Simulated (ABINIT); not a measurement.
# MgO (Fm-3m): G0W0 in ABINIT against the exchange cutoff, part 2 of 2

Wanted: the cheapest exchange cutoff that holds the gap of MgO (Fm-3m).

ABINIT 10.8.3; PBE and many-body steps on it, plane waves. Known limits of the many-body steps: not at the basis limit.

So far. Step 2 (Screening, 6×6×6 mesh, 92 bands, screening to 261.2 eV): Local fields lower ε∞ by 7 %.

**5. 15.2 Ha**

Level of this step: G0W0 on PBE, plane waves, norm-conserving pseudopotentials (ABINIT).

The self-energy is evaluated for the states that the input lists, and the levels follow from it, in one-shot runs by the linearised quasiparticle equation.

Input file run.abi:

```
acell 3*1.0 Angstrom
rprim 
  -0.000000000000 2.097001392700 2.097001392700
  2.097001392700 0.000000000000 2.097001392700
  2.097001392700 2.097001392700 0.000000000000
ntypat 2
znucl 12 8
natom 2
typat 1 2
xred 
  0.000000000000 0.000000000000 0.000000000000
  0.500000000000 0.500000000000 0.500000000000
pp_dirpath "pseudos"
pseudos "Mg.upf, O.upf"
ecut 38
ngkpt 6 6 6
nshiftk 1
shiftk 0 0 0
kptopt 1
chksymbreak 0
istwfk *1
occopt 1
irdwfk 1
optdriver 4
nband 92
gwcalctyp 0
ecutsigx 15.2
symsigma 1
nkptgw 1
kptgw 
  0.0000000000 0.0000000000 0.0000000000
bdgw 
  6 12
ecuteps 9.6
irdscr 1
ppmodel 1
indata_prefix "in"
outdata_prefix "out"
tmpdata_prefix "tmp"
```

Command:

```
$ OMP_NUM_THREADS=1 mpirun -n 8 abinit run.abi > log
```

What it wrote:

```text
.Version 10.8.3 of ABINIT. v10.8.2 released Aug 2026.

 Symmetries : space group Fm -3 m (#225); Bravais cF (face-center cubic)
[... echo of the input left out ...]
== DATASET  1 ==================================================================
-   mpi_nproc: 8, omp_nthreads: 1 (-1 if OMP is not activated)

--- !DatasetInfo
iteration_state: {dtset: 1, }
dimensions: {natom: 2, nkpt: 16, mband: 92, nsppol: 1, nspinor: 1, nspden: 1, mpw: 1411, }
cutoff_energies: {ecut:  38.0, pawecutdg:  -1.0, }
[...]
10  20.877  -9.643  -3.718  -4.605   0.860  -0.162  -8.507   1.136  22.013
       11  20.877  -9.643  -3.718  -4.605   0.860  -0.162  -8.507   1.136  22.013
       12  20.877  -9.643  -3.718  -4.605   0.860  -0.162  -8.507   1.136  22.013

== END DATASET(S) ==============================================================
================================================================================

 -outvars: echo values of variables after computation  --------
           etotal      0.0000000000E+00
            nband          92
             nkpt          16
          spgroup         225
 [... the other variables as echoed above ...]

 Calculation completed.
```

Wall time 3 s (8 MPI ranks of Intel Xeon 6975P-C (Granite Rapids), shared host); peak memory 0.16 GiB; 22 s of CPU time.

Numbers from this step:

```
G0W0 gap on the points computed              : 7.155 eV
starting gap on the mesh                     : 4.895 eV
k of the valence top                         : 0, 0, 0
k of the conduction bottom                   : 0, 0, 0
least direct G0W0 gap on the computed points : 7.155 eV
```

The gap on the mesh goes from 4.89 eV to 7.16 eV, a correction of +2.26 eV.

**6. 26.6 Ha**

run.abi, as its differences from that of step 5:

```diff
@@ -26,3 +26,3 @@
 gwcalctyp 0
-ecutsigx 15.2
+ecutsigx 26.6
 symsigma 1
```

What it wrote:

```text
.Version 10.8.3 of ABINIT. v10.8.2 released Aug 2026.

 Symmetries : space group Fm -3 m (#225); Bravais cF (face-center cubic)
[... echo of the input left out ...]
== DATASET  1 ==================================================================
-   mpi_nproc: 8, omp_nthreads: 1 (-1 if OMP is not activated)

--- !DatasetInfo
iteration_state: {dtset: 1, }
dimensions: {natom: 2, nkpt: 16, mband: 92, nsppol: 1, nspinor: 1, nspden: 1, mpw: 1411, }
cutoff_energies: {ecut:  38.0, pawecutdg:  -1.0, }
[...]
10  20.877  -9.643  -3.728  -4.605   0.860  -0.162  -8.515   1.128  22.005
       11  20.877  -9.643  -3.728  -4.605   0.860  -0.162  -8.515   1.128  22.005
       12  20.877  -9.643  -3.728  -4.605   0.860  -0.162  -8.515   1.128  22.005

== END DATASET(S) ==============================================================
================================================================================

 -outvars: echo values of variables after computation  --------
           etotal      0.0000000000E+00
            nband          92
             nkpt          16
          spgroup         225
 [... the other variables as echoed above ...]

 Calculation completed.
```

The job ended after 3 s (8 MPI ranks; peak memory 0.2 GiB; 22 s of CPU time).

This step gave:

- G0W0 gap on the points computed: 7.194 eV
- starting gap on the mesh: 4.895 eV
- k of the valence top: 0, 0, 0
- k of the conduction bottom: 0, 0, 0
- least direct G0W0 gap on the computed points: 7.194 eV

Against the run before, the gap moves by +0.039 eV.

**7. 38 Ha**

run.abi, as its differences from that of step 6:

```diff
@@ -26,3 +26,3 @@
 gwcalctyp 0
-ecutsigx 26.6
+ecutsigx 38
 symsigma 1
```

What it wrote:

```text
.Version 10.8.3 of ABINIT. v10.8.2 released Aug 2026.

 Symmetries : space group Fm -3 m (#225); Bravais cF (face-center cubic)
[... echo of the input left out ...]
== DATASET  1 ==================================================================
-   mpi_nproc: 8, omp_nthreads: 1 (-1 if OMP is not activated)

--- !DatasetInfo
iteration_state: {dtset: 1, }
dimensions: {natom: 2, nkpt: 16, mband: 92, nsppol: 1, nspinor: 1, nspden: 1, mpw: 1411, }
cutoff_energies: {ecut:  38.0, pawecutdg:  -1.0, }
[...]
10  20.877  -9.643  -3.728  -4.605   0.860  -0.162  -8.516   1.127  22.004
       11  20.877  -9.643  -3.728  -4.605   0.860  -0.162  -8.516   1.127  22.004
       12  20.877  -9.643  -3.728  -4.605   0.860  -0.162  -8.516   1.127  22.004

== END DATASET(S) ==============================================================
================================================================================

 -outvars: echo values of variables after computation  --------
           etotal      0.0000000000E+00
            nband          92
             nkpt          16
          spgroup         225
 [... the other variables as echoed above ...]

 Calculation completed.
```

It took 3.1 s on 8 MPI ranks; peak memory 0.83 GiB; 23 s of CPU time.

Numbers from this step:

```yaml
g0w0_gap_on_the_points_computed: 7.201 eV
starting_gap_on_the_mesh: 4.895 eV
k_of_the_valence_top: 0, 0, 0
k_of_the_conduction_bottom: 0, 0, 0
least_direct_g0w0_gap_on_the_computed_points: 7.201 eV
```

Against the run before, the gap moves by +0.007 eV.

**8. Side by side**

Times are wall times on 8 MPI ranks of Intel Xeon 6975P-C (Granite Rapids), shared host, good to a factor of about two. A run's time includes the screening step that it read.

```
    run   mesh  bands  screening cutoff (eV)  DFT gap (eV)  gap on the mesh (eV)  direct (eV)  ε∞ used  time
 3.8 Ha  6×6×6     92                  261.2         4.895                 6.785        6.785     3.02  29 s
 7.6 Ha  6×6×6     92                  261.2         4.895                 7.054        7.054     3.02  29 s
15.2 Ha  6×6×6     92                  261.2         4.895                 7.155        7.155     3.02  30 s
26.6 Ha  6×6×6     92                  261.2         4.895                 7.194        7.194     3.02  30 s
  38 Ha  6×6×6     92                  261.2         4.895                 7.201        7.201     3.02  30 s
```

**9. What came out**

```yaml
3p8_ha: 6.785 eV
7p6_ha: 7.054 eV
15p2_ha: 7.155 eV
26p6_ha: 7.194 eV
38_ha: 7.201 eV
known_limits: not at the basis limit
```

In words: The setting moved: exchange cutoff. From 3.8 Ha to 38 Ha the gap moves by +0.42 eV. It holds to 0.03 eV from 26.6 Ha on. Bands and screening cutoff are coupled, so a series along one setting does not show full convergence. Below the screening cutoff the correlation part is cut too. Bands and cutoff are finite, so the gap is not at the basis limit. The miss can reach some tenths of an eV and take either sign; the mesh is an error of its own. In the G0W0 runs levels were corrected at 1 k point alone, so a gap called «on the mesh» is the least over those, and an edge elsewhere would be missed.

[Paths, hosts, dates, memory and timing lines, banners, echoed tables and standing remarks are left out of the program output.]

[Logs are printed without paths, hosts, clocks, repeated set-up lines and the standing remarks that a program may print on its own settings, such as how far it seeks lower states.]

[Runs of the session that timed out or met a known fault of the program may be left out.]

[Hosts, paths, dates, database ids (printed as entryN), source tags and the programs' standing remarks are cut or masked in the printed files.]

[G0W0 gaps are taken among the corrected bands and points alone; a level outside them can change the order at an edge.]

[Where the unnamed code stands beside ABINIT at settings called matched, ABINIT's density can come from a denser mesh and the files from another edition; pairs whose starting gaps differed by over 0.03 eV were left out, so agreement reads better than it is.]
